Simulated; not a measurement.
# NaTaO3 (Pnma): spin-orbit coupling beyond the local functionals

Aim: the spin-orbit change of the gap of NaTaO3 (Pnma).

Main program and level: unnamed code; density functionals with and without spin-orbit coupling, plane waves, PAW.

**1. The structure**

Symmetry: Pnma, No. 62, orthorhombic system. Conventional cell: a = 5.521 Å, b = 7.789 Å, c = 5.477 Å, α = 90.00°, β = 90.00°, γ = 90.00°. Na has 9 O at 2.42 to 2.94 Å nearest. Nearest to Ta lie 6 O at 1.98 Å. Nearest to O lie 2 Ta at 1.98 Å and 3 Na at 2.42 to 2.94 Å. Nearest to O lie 2 Ta at 1.98 Å and 3 Na at 2.43 to 2.74 Å. Farther neighbours and most contacts between anions are not listed.

The cell and positions come from the Crystallography Open Database and are kept as given unless a step says otherwise. Spin-orbit coupling is left out unless a step names it. The default PAW set here is soft_2. Its files were made with PBE.

**2. HSE06, 2×2×2 mesh**

This step: DFT, HSE06, plane waves, PAW.

input.yaml

```yaml
crystal:
  lattice:
    - [5.5212, 0.0, 0.0]
    - [0.0, 7.789, 0.0]
    - [0.0, 0.0, 5.4768]
  atoms:
    - { symbol: Na, position: [0.518, 0.25, 0.0023] }
    - { symbol: Na, position: [0.482, 0.75, 0.9977] }
    - { symbol: Na, position: [0.982, 0.75, 0.5023] }
    - { symbol: Na, position: [0.018, 0.25, 0.4977] }
    - { symbol: Ta, position: [0.0, 0.0, 0.0] }
    - { symbol: Ta, position: [0.0, 0.5, 0.0] }
    - { symbol: Ta, position: [0.5, 0.0, 0.5] }
    - { symbol: Ta, position: [0.5, 0.5, 0.5] }
    - { symbol: O, position: [0.9899, 0.25, 0.9384] }
    - { symbol: O, position: [0.0101, 0.75, 0.0616] }
    - { symbol: O, position: [0.5101, 0.75, 0.4384] }
    - { symbol: O, position: [0.4899, 0.25, 0.5616] }
    - { symbol: O, position: [0.2845, 0.031, 0.2143] }
    - { symbol: O, position: [0.7155, 0.531, 0.7857] }
    - { symbol: O, position: [0.2155, 0.969, 0.7143] }
    - { symbol: O, position: [0.7845, 0.469, 0.2857] }
    - { symbol: O, position: [0.7155, 0.969, 0.7857] }
    - { symbol: O, position: [0.2845, 0.469, 0.2143] }
    - { symbol: O, position: [0.7845, 0.031, 0.2857] }
    - { symbol: O, position: [0.2155, 0.531, 0.7143] }
kpoints:
  mp_grid: { grid: [2, 2, 2] }
  band_path:
    path:
      - [0.0, 0.0, 0.0]
      - [0.5, 0.0, 0.0]
      - [0.5, 0.5, 0.0]
      - [0.0, 0.5, 0.0]
      - [0.0, 0.0, 0.5]
      - [0.5, 0.0, 0.5]
      - [0.5, 0.5, 0.5]
      - [0.0, 0.5, 0.5]
    npoints: 1
hamiltonian:
  xc: hse06
scf:
  occupations: { method: fixed }
  n_extra_bands: 10
output:
  eigenvalues: true
```

Run with:

```
$ dft run input.yaml --threads 24 --pin off --max-ram 82944MiB --backend cuda --events-out ev --progress --plain --runs-dir out --devices 1 --max-vram 78GiB
```

Numbers of over 12 decimals in the logs are rounded to 6 here.

The program printed:

```text
scf.n_extra_bands = 10 over 80 filled bands (N_el = 160.0): the run solves 90 bands
exact exchange: scf.exx.singularity resolves to wigner_seitz, which cuts the screened interaction at the faces of the exchange supercell's Wigner-Seitz cell, so that each pair interacts once, at the shortest of its separations (the periodic images that this leaves out come, for a point-like exchange hole, to about 0.002 eV on a filled level). The cut falls within the interaction's reach, and what an exchange supercel [...]
GPUs: using 1 of 1 available (devices: 1).
Engine: dft, aarch64-unknown-linux-gnu
Pseudopotentials: kind: paw
Pseudopotential: Na, paw, valence charge 9, recommended cutoff 420 eV (normal), Na.paw
Pseudopotential: Ta, paw, valence charge 13, recommended cutoff 420 eV (normal), Ta.paw
Pseudopotential: O, paw, valence charge 6, recommended cutoff 420 eV (normal), O.paw
Functional definition: HSE06
  parameter a = 0.25
  parameter omega = 0.11/bohr
  exchange = pbe_x - a*pbe_x_sr(omega) + a*exact_x_sr(omega)
  correlation = pbe_c
davidson cushion auto → on  (no smearing: the cushion is to keep the highest requested band from converging to the state above it; pin scf.eigensolver.cushion to override)
[...]
Crystal: 20 atoms, lattice volume = 235.528 Å³
Basis set: ecut = 420 eV, 4555 PW (Γ)
Bands: 90, of which v1, the nominal top of the filled ones, is band 80 counted from 1 (79 counted from 0)
Symmetry: 8 space group operations
Space group: Pnma (ITA 62), of the structure as read, at distance tolerance 6.2e-5 Å
k-points: 8
Non-local potential: Na, projectors of the file, l = 0: 3, l = 1: 2, l = 2: 1
Non-local potential: Ta, projectors of the file, l = 0: 3, l = 1: 2, l = 2: 2, l = 3: 1
Non-local potential: O, projectors of the file, l = 0: 2, l = 1: 2, l = 2: 1
PAW form: soft (Blöchl's): semilocal exchange-correlation on the pseudo side does not see the compensation charge
PAW frozen core: Na, regenerated for the run's functional, and the local potential with it (the file was generated under x = pbe(κ = 0.804, μ = 0.219515), c = pbe(β = 0.066725))
PAW frozen core: Ta, regenerated for the run's functional, and the local potential with it (the file was generated under x = pbe(κ = 0.804, μ = 0.219515), c = pbe(β = 0.066725))
PAW frozen core: O, regenerated for the run's functional, and the local potential with it (the file was generated under x = pbe(κ = 0.804, μ = 0.219515), c = pbe(β = 0.066725))
PAW one-centre angular grid: Na, 110 points (default); XC on 96 Gauss nodes
PAW one-centre angular grid: Ta, 590 points (default); XC on 64 Gauss nodes
PAW one-centre angular grid: O, 110 points (default); XC on 96 Gauss nodes
[...]
hybrid outer 1: dexx = +7.541e-2 eV, tail = 2.28e-4 eV
[...]
SCF 3 converged in 5 iterations: F = -52507.779158 eV  dr2 = 1.54e-8
hybrid outer 2: dexx = +6.484e-6 eV, tail = 6.21e-8 eV, Δε = 2.53e-3 eV (about 5.16e-5 eV left of the loop's levels)
[...]
Stability not checked: this state was not tested for a lower state beside it, because the functional holds exact exchange (a hybrid, or Hartree-Fock), whose exchange loop this test does not read (fock_operator; see scf.lower_state_search)
Free energy (F): -52507.779158 eV
Frozen-core exchange: fock
Harris-Foulkes:  -52507.779158 eV  (|F-HF|=3.39e-9)
Internal energy: -52507.779158 eV  (E = F + TS)
E sigma→0 (E₀):  -52507.779158 eV
Fermi energy:    6.816402 eV
--- Per-component energies (eV) ---
  E_band       = -1923.182564
  E_kinetic    = 4054.697576
  E_local      = -11517.740145  (includes V_loc(G=0)·N_el)
  E_nonlocal   = 1086.891097
  E_hartree    = 4007.983774
  E_xc         = -1533.957226
  E_vxc        = -1708.068855  (∫ρ·V_xc dr)
  E_exx        = -550.533214  (= α·E_x^exact, valence–valence)
  E_paw        = -36370.567042  (= ΣΔE_a)
  E_vpaw       = -753.893083  (= ΣTr[D̂ρ^β])
  E_aug_tail   = 0.029058  (compensation charges beyond the density's cutoff)
  E_ewald      = -11670.715527
  E_core_change = -13.867510  (= ΣΔE_core)
  E_smearing   = -0.000000  (= −TS)
  E_closure    = -0.000000  (closes the sum)
  Σ components = -52507.779158   (vs F -52507.779158, Δ=0.00e0)
--- Band table (eV; the first three rows and the last of 8) ---
  k-point 0: bands = ["-63.5795", "-63.5786", "-63.5774", "-63.5764", "-46.0517", "-46.0514", "-46.0509", "-46.0505", "-28.8379", "-28.8316", "-28.8311", "-28.8237", "-28.8214", "-28.8207", "-28.7030", "-28.7021", "-28.6998", "-28.6957", "-28.6909", "-28.6856", "-16.2718", "-16.2586", "-16.2570", "-16.2554", "-16.2534", "-16.2465", "-16.2305", "-16.2299", "-16.2266", "-16.2264", "-16.2240", "-16.2220", "-12.4014", "- [...]
  k-point 1: bands = ["-63.5785", "-63.5785", "-63.5775", "-63.5775", "-46.0513", "-46.0513", "-46.0509", "-46.0509", "-28.8301", "-28.8301", "-28.7690", "-28.7690", "-28.7641", "-28.7641", "-28.7616", "-28.7616", "-28.7559", "-28.7559", "-28.6934", "-28.6934", "-16.2580", "-16.2580", "-16.2550", "-16.2550", "-16.2517", "-16.2517", "-16.2387", "-16.2387", "-16.2271", "-16.2271", "-16.2267", "-16.2267", "-11.9249", "- [...]
  k-point 2: bands = ["-63.5790", "-63.5790", "-63.5769", "-63.5769", "-46.0515", "-46.0515", "-46.0507", "-46.0507", "-28.8277", "-28.8277", "-28.8259", "-28.8259", "-28.7703", "-28.7703", "-28.7543", "-28.7543", "-28.6993", "-28.6993", "-28.6955", "-28.6955", "-16.2578", "-16.2578", "-16.2547", "-16.2547", "-16.2509", "-16.2509", "-16.2353", "-16.2353", "-16.2285", "-16.2285", "-16.2242", "-16.2242", "-12.1521", "- [...]
  k-point 7: bands = ["-63.5780", "-63.5780", "-63.5780", "-63.5780", "-46.0511", "-46.0511", "-46.0511", "-46.0511", "-28.8347", "-28.8347", "-28.8347", "-28.8347", "-28.7625", "-28.7625", "-28.7625", "-28.7625", "-28.6893", "-28.6893", "-28.6893", "-28.6893", "-16.2661", "-16.2661", "-16.2661", "-16.2661", "-16.2394", "-16.2394", "-16.2394", "-16.2394", "-16.2256", "-16.2256", "-16.2256", "-16.2256", "-11.7988", "- [...]
```

Elapsed: 8 s, on 1 × NVIDIA GB200 (shared by 2 runs) with 24 threads of Arm Neoverse V2, shared host; peak memory 1.7 GiB; 51 s of CPU time.

This step gave:

```yaml
gap: 4.105 eV
valence_top_at: Γ
conduction_bottom_at: Γ
least_direct_gap: 4.105 eV
exact_exchange_fraction: 0.25
```

The gap is direct, at Γ.

**3. HSE06+SOC, 2×2×2 mesh**

Spin-orbit coupling can split or shift the edges; a non-collinear run measures by how much.

This step: DFT, HSE06 with spin-orbit coupling, plane waves, PAW.

Edit input.yaml of step 2 so:

```diff
@@ -43,3 +43,6 @@
   occupations: { method: fixed }
-  n_extra_bands: 10
+  n_extra_bands: 20
+magnetization:
+  noncollinear: true
+  spin_orbit: true
 output:
```

The program printed:

```text
[...]
GPUs: using 1 of 1 available (devices: 1).
[...]
non-collinear run that drives no moment, with spin-orbit: no starting moment large enough to seed its density (crystal.atoms[].spin), no starting occupations that ask for one, no magnetisation constraint and no magnetic field, so the semilocal B_xc is pinned to zero
[...]
Crystal: 20 atoms, lattice volume = 235.528 Å³
Basis set: ecut = 420 eV, 4555 PW (Γ)
Bands: 180, of which v1, the nominal top of the filled ones, is band 160 counted from 1 (159 counted from 0)
Symmetry: 8 space group operations + 8 with time reversal
[...]
k-points: 8
Projection manifold: j_resolved (fully-relativistic pseudo-atomic orbitals)
[...]
hybrid outer 1: dexx = +7.632e-2 eV, tail = 2.55e-4 eV
[...]
SCF 3 converged in 5 iterations: F = -52527.774636 eV  dr2 = 1.98e-8
[...]
```

It took 21 s on 1 × NVIDIA GB200 (shared by 2 runs) with 24 threads; peak memory 2.8 GiB.

Numbers from this step:

| Item | Value |
| --- | --- |
| gap | 3.994 eV |
| valence top at | Γ |
| conduction bottom at | Γ |
| least direct gap | 3.994 eV |
| exact-exchange fraction | 0.25 |

The gap stands −0.11 eV against HSE06.

**4. Together**

Times are wall times on 1 × NVIDIA GB200 (shared by 2 runs) with 24 threads of Arm Neoverse V2, shared host, good to a factor of about two.

```csv
level,gap (eV),with coupling (eV),change (eV),time,with coupling
HSE06,4.11,3.99,−0.11,8 s,21 s
```

**5. Results**

```json
{
  "HSE06": "4.11 eV",
  "HSE06+SOC": "3.99 eV"
}
```

Spin-orbit coupling changes the gap by −0.11 eV and the least direct gap by −0.11 eV.

[Paths, hosts, dates, memory and timing lines, banners, echoed tables and standing remarks are left out of the program output.]

[Logs are printed without paths, hosts, clocks, repeated set-up lines and the standing remarks that a program may print on its own settings, such as how far it seeks lower states.]

[Runs of the session that timed out or met a known fault of the program may be left out.]

[Cells called generated may have been cut or substituted from an entry of the Crystallography Open Database or the Materials Project.]

[Hosts, paths, dates, database ids (printed as entryN), source tags and the programs' standing remarks are cut or masked in the printed files.]
